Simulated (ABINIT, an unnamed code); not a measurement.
**AlAs (F-43m): Raman and infrared activity**

Which lines does AlAs (F-43m) show in Raman and infrared spectra?

Calculated with ABINIT 10.8.3; DFT LDA, scalar-relativistic, plane waves, HGH norm-conserving pseudopotentials.

### Step 1. Starting point

Symmetry: F-43m, No. 216, cubic system. The conventional cell has a = 5.625 Å, b = 5.625 Å, c = 5.625 Å, α = 90.00°, β = 90.00°, γ = 90.00°. Nearest to Al lie 4 As at 2.44 Å. As has 4 Al at 2.44 Å nearest. Farther neighbours are not listed.

### Step 2. Relaxation

The harmonic expansion starts where the forces on the atoms vanish, and stress shifts the frequencies, so cell and atoms are relaxed with tight thresholds.

The starting cell comes from a relaxation made beforehand in the unnamed code (LDA, PseudoDojo NC).

relax.abi reads:

```
# relaxation
ionmov 2
optcell 2
ecutsm 0.5
dilatmx 1.08
ntime 40
tolmxf 2.0d-06
tolvrs 1.0d-14
prtwf 0
prtden 0
chksymtnons 0

# basis, mesh and filling
ecut 20.0
ixc 7
ngkpt 8 8 8
nshiftk 1
shiftk 0.0 0.0 0.0
istwfk *1
occopt 1
nband 4
nstep 100
diemac 9.0
prtebands 0
prtgsr 0

# cell and atoms
acell 3*1.0 Angstrom
rprim 
    0.0 2.81225807 2.81225807
    2.81225807 0.0 2.81225807
    2.81225807 2.81225807 0.0
ntypat 2
znucl 13 33
natom 2
typat 1 2
xred 
    0.0 0.0 0.0
    0.25 0.25 0.25
pp_dirpath "./pseudo"
pseudos "Al.hgh, As.hgh"
```

Run with:

```sh
$ OMP_NUM_THREADS=1 mpirun -n 2 abinit relax.abi > relax.log
```

Numbers of over 12 decimals in the logs are rounded to 6 here.

relax.abo, the main output file:

```text
[banners, grids, parts of the stress and lines that vanish by symmetry left out]
- input  file    -> relax.abi
- output file    -> relax.abo
- root for input  files -> relaxi
[...]
Symmetries : space group F-4 3 m (#216); Bravais cF (face-center cubic)
[...]
mpw =        1639          nfft =       46656          nkpt =          29
[...]
== DATASET  1 ==================================================================
[...]
cutoff_energies: {ecut:  20.0, pawecutdg:  -1.0, }
[...]
Exchange-correlation functional for the present dataset will be:
  LDA: Perdew-Wang 92 LSD fit to Ceperley-Alder data - ixc=7
[...]
ETOT  1  -8.505813    -8.506E+00 8.396E-03 3.011E+01
 ETOT  2  -8.512517    -6.703E-03 1.558E-05 1.069E+00
 ETOT  3  -8.512651    -1.345E-04 1.851E-06 8.988E-02
 ETOT  4  -8.512662    -1.090E-05 1.222E-07 1.931E-03
 ETOT  5  -8.512662    -1.549E-07 3.992E-09 1.371E-05
[...]
At SCF step   11       vres2   =  2.99E-17 < tolvrs=  1.00E-14 =>converged.
[...]
sigma(1 1)=  1.58934432E-05  sigma(3 2)=  0.00000000E+00
  sigma(2 2)=  1.58934432E-05  sigma(3 1)=  0.00000000E+00
  sigma(3 3)=  1.58934432E-05  sigma(2 1)=  0.00000000E+00
[...]
convergence: {deltae: -2.309E-14, res2:  2.994E-17, residm:  1.514E-17, diffor: null, }
etotal    :  -8.51266212E+00
[...]
ETOT  1  -8.512668    -8.513E+00 4.210E-09 3.415E-03
[...]
At SCF step    8       vres2   =  1.60E-15 < tolvrs=  1.00E-14 =>converged.
[...]
sigma(1 1)=  1.23627523E-05  sigma(3 2)=  0.00000000E+00
  sigma(2 2)=  1.23627523E-05  sigma(3 1)=  0.00000000E+00
  sigma(3 3)=  1.23627523E-05  sigma(2 1)=  0.00000000E+00
[...]
convergence: {deltae: -3.553E-14, res2:  1.603E-15, residm:  5.558E-19, diffor: null, }
etotal    :  -8.51266818E+00
[...]
ETOT  1  -8.512671    -8.513E+00 4.279E-08 4.108E-02
[...]
At SCF step    9       vres2   =  1.71E-16 < tolvrs=  1.00E-14 =>converged.
[...]
sigma(1 1)= -1.16797170E-07  sigma(3 2)=  0.00000000E+00
  sigma(2 2)= -1.16797170E-07  sigma(3 1)=  0.00000000E+00
  sigma(3 3)= -1.16797170E-07  sigma(2 1)=  0.00000000E+00
[...]
convergence: {deltae: -1.084E-13, res2:  1.712E-16, residm:  8.109E-20, diffor: null, }
etotal    :  -8.51267737E+00
[...]
ETOT  1  -8.512677    -8.513E+00 2.070E-12 3.569E-06
[...]
ETOT  6  -8.512677    -3.357E-13 4.271E-19 2.935E-14
 ETOT  7  -8.512677     2.487E-13 1.169E-20 2.753E-16
 At SCF step    7       vres2   =  2.75E-16 < tolvrs=  1.00E-14 =>converged.
[...]
sigma(1 1)=  1.74323503E-09  sigma(3 2)=  0.00000000E+00
  sigma(2 2)=  1.74323503E-09  sigma(3 1)=  0.00000000E+00
  sigma(3 3)=  1.74323503E-09  sigma(2 1)=  0.00000000E+00
[...]
convergence: {deltae:  2.487E-13, res2:  2.753E-16, residm:  1.169E-20, diffor: null, }
etotal    :  -8.51267738E+00
[...]
At Broyd/MD step   4, gradients are converged :
[...]
sigma(1 1)=  1.74323503E-09  sigma(3 2)=  0.00000000E+00
  sigma(2 2)=  1.74323503E-09  sigma(3 1)=  0.00000000E+00
  sigma(3 3)=  1.74323503E-09  sigma(2 1)=  0.00000000E+00
[...]
- sigma(1 1)=  5.12877453E-05  sigma(3 2)=  0.00000000E+00
- sigma(2 2)=  5.12877453E-05  sigma(3 1)=  0.00000000E+00
- sigma(3 3)=  5.12877453E-05  sigma(2 1)=  0.00000000E+00
[...]
fcart     -0.0000000000E+00 -0.0000000000E+00 -0.0000000000E+00
           strten      1.7432350294E-09  1.7432350294E-09  1.7432350294E-09
================================================================================

[key lines of the parts left out:]
pressure_GPa:  -5.1288E-05
Total energy (etotal) [Ha]= -8.51267737530966E+00
```

It took 11 s on 2 MPI ranks of Arm Neoverse V2, shared host.

Relaxation path:

| step | energy less that of the first step (eV) | largest force (eV/Å) | volume (Å³) |
| --- | --- | --- | --- |
| 1 | 0.0000 | 0.0000 | 44.48 |
| 2 | -0.0002 | 0.0000 | 44.42 |
| 3 | -0.0004 | 0.0000 | 44.20 |
| 4 | -0.0004 | 0.0000 | 44.20 |

| conventional cell, symmetrised | before | after | change |
| --- | --- | --- | --- |
| a (Å) | 5.625 | 5.613 | -0.2 % |
| b (Å) | 5.625 | 5.613 | -0.2 % |
| c (Å) | 5.625 | 5.613 | -0.2 % |
| volume (Å³/atom) | 22.24 | 22.10 | -0.6 % |

Final coordinates:

```cif
data_structure
_symmetry_space_group_name_H-M 'P 1'
_symmetry_Int_Tables_number 1
_cell_length_a 3.9687
_cell_length_b 3.9687
_cell_length_c 3.9687
_cell_angle_alpha 60.000
_cell_angle_beta 60.000
_cell_angle_gamma 60.000
_cell_volume 44.20
loop_
_atom_site_label
_atom_site_type_symbol
_atom_site_fract_x
_atom_site_fract_y
_atom_site_fract_z
_atom_site_occupancy
Al1 Al 0.00000 0.00000 0.00000 1
As2 As 0.25000 0.25000 0.25000 1
```

Read from the output:

```yaml
volume_per_atom: 22.10 Å³
pressure: -5.13e-5 GPa
```

The volume changes by -0.6 % from the cell with which this run began.

### Step 3. Self-consistent run for the response

The response is built on these wavefunctions, so the potential is converged far more tightly than an energy would need. The mesh is shifted off Γ, since shifted meshes converge sums over the zone faster.

gs.abi reads:

```
# ground state
tolvrs 1.0d-16
prtden 1
prtwf 1

# basis, mesh and filling
ecut 20.0
ixc 7
ngkpt 6 6 6
nshiftk 4
shiftk 
    0.5 0.5 0.5
    0.5 0.0 0.0
    0.0 0.5 0.0
    0.0 0.0 0.5
istwfk *1
occopt 1
nband 4
nstep 100
diemac 9.0
prtebands 0
prtgsr 0

# cell and atoms
acell 3*1.0 Angstrom
rprim 
    0.0 2.806295537 2.806295537
    2.806295537 0.0 2.806295537
    2.806295537 2.806295537 0.0
ntypat 2
znucl 13 33
natom 2
typat 1 2
xred 
    0.0 0.0 0.0
    0.25 0.25 0.25
pp_dirpath "./pseudo"
pseudos "Al.hgh, As.hgh"
```

Run with:

```sh
$ OMP_NUM_THREADS=1 mpirun -n 2 abinit gs.abi > gs.log
```

gs.abo, the main output file:

```text
[banners, grids, parts of the stress and lines that vanish by symmetry left out]
- input  file    -> gs.abi
- output file    -> gs.abo
- root for input  files -> gsi
[...]
Symmetries : space group F-4 3 m (#216); Bravais cF (face-center cubic)
[...]
mpw =        1291          nfft =       32768          nkpt =          28
[...]
== DATASET  1 ==================================================================
[...]
cutoff_energies: {ecut:  20.0, pawecutdg:  -1.0, }
[...]
Exchange-correlation functional for the present dataset will be:
  LDA: Perdew-Wang 92 LSD fit to Ceperley-Alder data - ixc=7
[...]
ETOT  1  -8.507370    -8.507E+00 6.529E-03 1.949E+01
 ETOT  2  -8.512711    -5.340E-03 5.679E-07 5.989E-01
 ETOT  3  -8.512789    -7.809E-05 5.512E-07 4.407E-02
 ETOT  4  -8.512796    -7.015E-06 7.970E-08 1.125E-03
 ETOT  5  -8.512796    -1.710E-07 1.280E-09 2.031E-05
[...]
ETOT 10  -8.512796    -1.936E-13 2.833E-18 1.843E-14
 ETOT 11  -8.512796     1.723E-13 6.831E-20 3.161E-17
 At SCF step   11       vres2   =  3.16E-17 < tolvrs=  1.00E-16 =>converged.
[...]
sigma(1 1)=  9.93024581E-06  sigma(3 2)=  0.00000000E+00
  sigma(2 2)=  9.93024581E-06  sigma(3 1)=  0.00000000E+00
  sigma(3 3)=  9.93024581E-06  sigma(2 1)=  0.00000000E+00
[...]
convergence: {deltae:  1.723E-13, res2:  3.161E-17, residm:  6.831E-20, diffor: null, }
etotal    :  -8.51279599E+00
[...]
sigma(1 1)=  9.93024581E-06  sigma(3 2)=  0.00000000E+00
  sigma(2 2)=  9.93024581E-06  sigma(3 1)=  0.00000000E+00
  sigma(3 3)=  9.93024581E-06  sigma(2 1)=  0.00000000E+00
[...]
- sigma(1 1)=  2.92157918E-01  sigma(3 2)=  0.00000000E+00
- sigma(2 2)=  2.92157918E-01  sigma(3 1)=  0.00000000E+00
- sigma(3 3)=  2.92157918E-01  sigma(2 1)=  0.00000000E+00
[...]
fcart     -0.0000000000E+00 -0.0000000000E+00 -0.0000000000E+00
           strten      9.9302458096E-06  9.9302458096E-06  9.9302458096E-06
================================================================================

[key lines of the parts left out:]
pressure_GPa:  -2.9216E-01
```

It took 2.4 s on 2 MPI ranks; 4.4 s of CPU time.

Numbers from this step:

- pressure: -0.2922 GPa

The cell stands at -0.29 GPa: the relaxation ran with a smoothed cutoff and on another k mesh.

### Step 4. Empty bands

Empty bands on the ground state's density check that the gap assumed so far is there in this cell.

gap.abi reads:

```
# empty bands on the ground state's density
iscf -2
getden_filepath "gso_DEN"
tolwfr 1.0d-12
nbdbuf 2
prtwf 0

# basis, mesh and filling
ecut 20.0
ixc 7
ngkpt 8 8 8
nshiftk 1
shiftk 0.0 0.0 0.0
istwfk *1
occopt 1
nband 8
nstep 100
diemac 9.0
prtebands 0
prtgsr 0

# cell and atoms
acell 3*1.0 Angstrom
rprim 
    0.0 2.806295537 2.806295537
    2.806295537 0.0 2.806295537
    2.806295537 2.806295537 0.0
ntypat 2
znucl 13 33
natom 2
typat 1 2
xred 
    0.0 0.0 0.0
    0.25 0.25 0.25
pp_dirpath "./pseudo"
pseudos "Al.hgh, As.hgh"
```

Run with:

```sh
$ OMP_NUM_THREADS=1 mpirun -n 2 abinit gap.abi > gap.log
```

gap.abo, the main output file:

```text
[banners, grids, parts of the stress and lines that vanish by symmetry left out]
- input  file    -> gap.abi
- output file    -> gap.abo
- root for input  files -> gapi
[...]
Symmetries : space group F-4 3 m (#216); Bravais cF (face-center cubic)
[...]
mpw =        1288          nfft =       32768          nkpt =          29
[...]
== DATASET  1 ==================================================================
[...]
cutoff_energies: {ecut:  20.0, pawecutdg:  -1.0, }
[...]
Exchange-correlation functional for the present dataset will be:
  LDA: Perdew-Wang 92 LSD fit to Ceperley-Alder data - ixc=7
[...]
-outvars: echo values of variables after computation
            acell      1.8897261259E+00  1.8897261259E+00  1.8897261259E+00 Bohr
================================================================================
```

Elapsed: 2.1 s, on 2 MPI ranks; 4 s of CPU time.

Numbers from this step:

* gap on the k-mesh: 1.329 eV

In this cell the gap on the mesh is 1.3 eV, indirect (smallest direct 2.1 eV), so fixed occupations hold.

### Step 5. Zone-centre response

The derivative of the wavefunctions by k comes first, since the response to a field is built on it; then the field and the displacements that symmetry doesn't supply are solved at q = 0. By the 2n+1 theorem the first-order wavefunctions also give third derivatives: Raman tensors and the non-linear susceptibility.

It reads the wavefunctions written in step 3.

dfpt_gamma.abi reads:

```
ndtset 3

# common to the responses
getwfk_filepath "gso_WFK"
kptopt 2
nqpt 1
qpt 0.0 0.0 0.0
asr 0
chneut 0

# d/dk
rfelfd1 2
rfdir1 1 1 1
iscf1 -3
tolwfr1 1.0d-20

# displacements, field
rfphon2 1
rfatpol2 1 2
rfdir2 1 1 1
rfelfd2 3
getddk2 1
tolvrs2 1.0d-10
prepanl2 1
prtden2 1

# third order
optdriver3 5
getden_filepath3 "gso_DEN"
get1den3 2
get1wf3 2
getddk3 1
d3e_pert1_elfd3 1
d3e_pert1_phon3 1
d3e_pert1_atpol3 1 2
d3e_pert1_dir3 1 1 1
d3e_pert2_elfd3 1
d3e_pert2_dir3 1 1 1
d3e_pert3_elfd3 1
d3e_pert3_dir3 1 1 1
usepead3 1
tolvrs3 1.0d-10

# basis, mesh and filling
ecut 20.0
ixc 7
ngkpt 6 6 6
nshiftk 4
shiftk 
    0.5 0.5 0.5
    0.5 0.0 0.0
    0.0 0.5 0.0
    0.0 0.0 0.5
istwfk *1
occopt 1
nband 4
nstep 100
diemac 9.0
prtebands 0
prtgsr 0

# cell and atoms
acell 3*1.0 Angstrom
rprim 
    0.0 2.806295537 2.806295537
    2.806295537 0.0 2.806295537
    2.806295537 2.806295537 0.0
ntypat 2
znucl 13 33
natom 2
typat 1 2
xred 
    0.0 0.0 0.0
    0.25 0.25 0.25
pp_dirpath "./pseudo"
pseudos "Al.hgh, As.hgh"
```

Run with:

```sh
$ OMP_NUM_THREADS=1 mpirun -n 2 abinit dfpt_gamma.abi > dfpt_gamma.log
```

dfpt_gamma.abo, the main output file:

```text
[banners, grids, parts of the stress and lines that vanish by symmetry left out]
- input  file    -> dfpt_gamma.abi
- output file    -> dfpt_gamma.abo
- root for input  files -> dfpt_gammai
[...]
DATASET    1 : space group F-4 3 m (#216); Bravais cF (face-center cubic)
[...]
nfft =       32768          nkpt =         432
[...]
DATASET    2 : space group F-4 3 m (#216); Bravais cF (face-center cubic)
[...]
nfft =       32768          nkpt =         432
[...]
DATASET    3 : space group F-4 3 m (#216); Bravais cF (face-center cubic)
[...]
mpw =        1291          nfft =       32768          nkpt =         432
[...]
== DATASET  1 ==================================================================
[...]
cutoff_energies: {ecut:  20.0, pawecutdg:  -1.0, }
[...]
Exchange-correlation functional for the present dataset will be:
  LDA: Perdew-Wang 92 LSD fit to Ceperley-Alder data - ixc=7
[...]
- 33.00000   5.00000     10605                znucl, zion, pspdat
[...]
Perturbation : derivative vs k along direction   1
[...]
-ETOT  1  -8.610454     -8.610E+00 1.529E-01 0.000E+00
 ETOT  2  -8.629388     -1.893E-02 3.606E-03 0.000E+00
 ETOT  3  -8.629504     -1.165E-04 4.249E-05 0.000E+00
 ETOT  4  -8.629506     -1.155E-06 7.478E-07 0.000E+00
 ETOT  5  -8.629506     -1.582E-08 1.361E-08 0.000E+00
[...]
At SCF step   13   max residual=  9.99E-21 < tolwfr=  1.00E-20 =>converged.
[...]
Perturbation : derivative vs k along direction   2
[...]
-ETOT  1  -8.610454     -8.610E+00 1.529E-01 0.000E+00
[...]
At SCF step   13   max residual=  9.99E-21 < tolwfr=  1.00E-20 =>converged.
[...]
Perturbation : derivative vs k along direction   3
[...]
-ETOT  1  -8.610454     -8.610E+00 1.529E-01 0.000E+00
[...]
At SCF step   13   max residual=  9.99E-21 < tolwfr=  1.00E-20 =>converged.
[...]
1        1       3.6100897486   -0.0000000000
     1        2       1.8050448743   -0.0000000000
     1        3       1.8050448743   -0.0000000000
     2        1       1.8050448743   -0.0000000000
     2        2       3.6100897486   -0.0000000000
     2        3       1.8050448743   -0.0000000000
     3        1       1.8050448743   -0.0000000000
     3        2       1.8050448743   -0.0000000000
     3        3       3.6100897486   -0.0000000000
[...]
== DATASET  2 ==================================================================
[...]
cutoff_energies: {ecut:  20.0, pawecutdg:  -1.0, }
[...]
Exchange-correlation functional for the present dataset will be:
  LDA: Perdew-Wang 92 LSD fit to Ceperley-Alder data - ixc=7
[...]
Perturbation : displacement of atom   1   along direction   1
[...]
-ETOT  1   6.907109     -2.623E+01 1.615E-01 3.944E+03
[...]
At SCF step    9       vres2   =  3.29E-12 < tolvrs=  1.00E-10 =>converged.
[...]
Perturbation : displacement of atom   2   along direction   1
[...]
-ETOT  1   33.674268146867     -1.492E+02 4.592E-01 6.021E+04
[...]
At SCF step    9       vres2   =  6.08E-11 < tolvrs=  1.00E-10 =>converged.
[...]
Perturbation : homogeneous electric field along direction   1
[...]
-ETOT  1  -198.12510193811     -1.981E+02 1.375E+01 2.297E+04
[...]
At SCF step   10       vres2   =  4.65E-12 < tolvrs=  1.00E-10 =>converged.
[...]
Perturbation : homogeneous electric field along direction   2
[...]
-ETOT  1  -198.12510193844     -1.981E+02 1.375E+01 2.297E+04
[...]
At SCF step   10       vres2   =  4.65E-12 < tolvrs=  1.00E-10 =>converged.
[...]
Perturbation : homogeneous electric field along direction   3
[...]
-ETOT  1  -198.12510193876     -1.981E+02 1.375E+01 2.297E+04
[...]
ETOT  9  -210.01406476926     -6.253E-12 1.450E-13 1.724E-10
 ETOT 10  -210.01406476926      3.695E-13 3.586E-15 4.650E-12
 At SCF step   10       vres2   =  4.65E-12 < tolvrs=  1.00E-10 =>converged.
[...]
Dielectric tensor, in cartesian coordinates,
[...]
1    4   1    4         9.4037858347        -0.0000000000
   1    4   2    4        -0.0000000000        -0.0000000000
   1    4   3    4        -0.0000000000        -0.0000000000
   2    4   1    4        -0.0000000000        -0.0000000000
   2    4   2    4         9.4037858347        -0.0000000000
   2    4   3    4        -0.0000000000        -0.0000000000
   3    4   1    4        -0.0000000000        -0.0000000000
   3    4   2    4        -0.0000000000        -0.0000000000
   3    4   3    4         9.4037858347        -0.0000000000
  Effective charges, in cartesian coordinates,
[...]
1    1   1    4         2.1390211049         0.0000000000
   2    1   1    4        -0.0000000000         0.0000000000
   3    1   1    4        -0.0000000000         0.0000000000
   1    2   1    4        -2.1433178289         0.0000000000
   2    2   1    4        -0.0000000000         0.0000000000
[...]
Effective charges, in cartesian coordinates,
[...]
2    4   1    2         0.0000000000         0.0000000000
   3    4   1    2        -0.0000000000         0.0000000000
   1    4   2    2         0.0000000000         0.0000000000
   2    4   2    2        -2.1433178548         0.0000000000
   3    4   2    2         0.0000000000         0.0000000000
   1    4   3    2        -0.0000000000         0.0000000000
   2    4   3    2        -0.0000000000         0.0000000000
   3    4   3    2        -2.1433178548         0.0000000000
  Phonon wavevector (reduced coordinates) :  0.00000  0.00000  0.00000
 Phonon energies in Hartree :
[...]
Phonon frequencies in cm-1    :
-  1.660206E+00  1.660206E+00  1.660206E+00  3.575117E+02  3.575117E+02
-  3.575117E+02
  Phonon at Gamma, with non-analyticity in the
[...]
Phonon energies in Hartree :
[...]
Phonon frequencies in cm-1    :
-  1.660206E+00  1.660206E+00  1.665343E+00  3.575117E+02  3.575117E+02
-  3.938884E+02
  Phonon at Gamma, with non-analyticity in the
[...]
Phonon energies in Hartree :
[...]
Phonon frequencies in cm-1    :
-  1.660206E+00  1.660206E+00  1.665343E+00  3.575117E+02  3.575117E+02
-  3.938884E+02
  Phonon at Gamma, with non-analyticity in the
[...]
Phonon energies in Hartree :
[...]
Phonon frequencies in cm-1    :
-  1.660206E+00  1.660206E+00  1.665343E+00  3.575117E+02  3.575117E+02
-  3.938884E+02
[...]
== DATASET  3 ==================================================================
[...]
cutoff_energies: {ecut:  20.0, pawecutdg:  -1.0, }
[...]
Exchange-correlation functional for the present dataset will be:
  LDA: Perdew-Wang 92 LSD fit to Ceperley-Alder data - ixc=7
[...]
j1 : displacement of atom   1 along direction   1
[...]
j1 : displacement of atom   2 along direction   1
[...]
j2 : displacement of atom   1 along direction   1
[...]
j2 : displacement of atom   2 along direction   1
[...]
j2 : displacement of atom   1 along direction   1
[...]
j2 : displacement of atom   2 along direction   1
[...]
1          1       -0.000000000       -0.000000000       -0.000000000
[...]
1          2        0.000000000       -0.000000000       -0.099074013
[...]
1          3       -0.000000000       -0.099074013       -0.000000000
[...]
2          1        0.000000001       -0.000000000       -0.000000000
[...]
2          2       -0.000000001        0.000000001        0.098698271
[...]
2          3        0.000000001        0.098698271        0.000000001
[...]
strten2     0.0000000000E+00  0.0000000000E+00  0.0000000000E+00
           strten3     0.0000000000E+00  0.0000000000E+00  0.0000000000E+00
================================================================================
```

Run time: 3.3 min. Hardware: 2 MPI ranks; 6.6 min of CPU time.

Read from the output:

```yaml
miss_of_the_charge_sum_rule: 0.004297 e
largest_acoustic_frequency_at_the_zone_centre_before_the_sum_rule: 1.66 cm⁻¹
highest_optical_zone_centre_mode_no_lo_to_term: 357.5 cm⁻¹
lowest_optical_zone_centre_mode: 357.5 cm⁻¹
mean_high_frequency_dielectric_constant: 9.404
largest_born_charge_in_size_third_of_the_trace: 2.143 e
```

Born charge (rows field, columns displacement), before the sum rule (e), principal values of the symmetric part by kind of site:

| atom | atoms with these values | low | middle | high | mean |
| --- | --- | --- | --- | --- | --- |
| Al1 | 1 | 2.14 | 2.14 | 2.14 | 2.14 |
| As2 | 1 | -2.14 | -2.14 | -2.14 | -2.14 |

In full for As2:

```
-2.14  0.00  0.00
 0.00 -2.14  0.00
 0.00  0.00 -2.14
```

High-frequency dielectric tensor:

```
9.40 0.00 0.00
0.00 9.40 0.00
0.00 0.00 9.40
```

The acoustic modes at Γ come out as far as 1.7 cm⁻¹ from zero, where they should vanish, a small numerical error; the Born charges miss their sum rule by 0.0043 e, which is good.

(Continued in part 2 of 3.)

[Host names and launcher messages were left out of these logs when they were recorded.]

[Logs are printed without paths, hosts, clocks, repeated set-up lines and the standing remarks that a program may print on its own settings, such as how far it seeks lower states.]

[Hosts, paths, dates, database ids (printed as entryN), source tags and the programs' standing remarks are cut or masked in the printed files.]
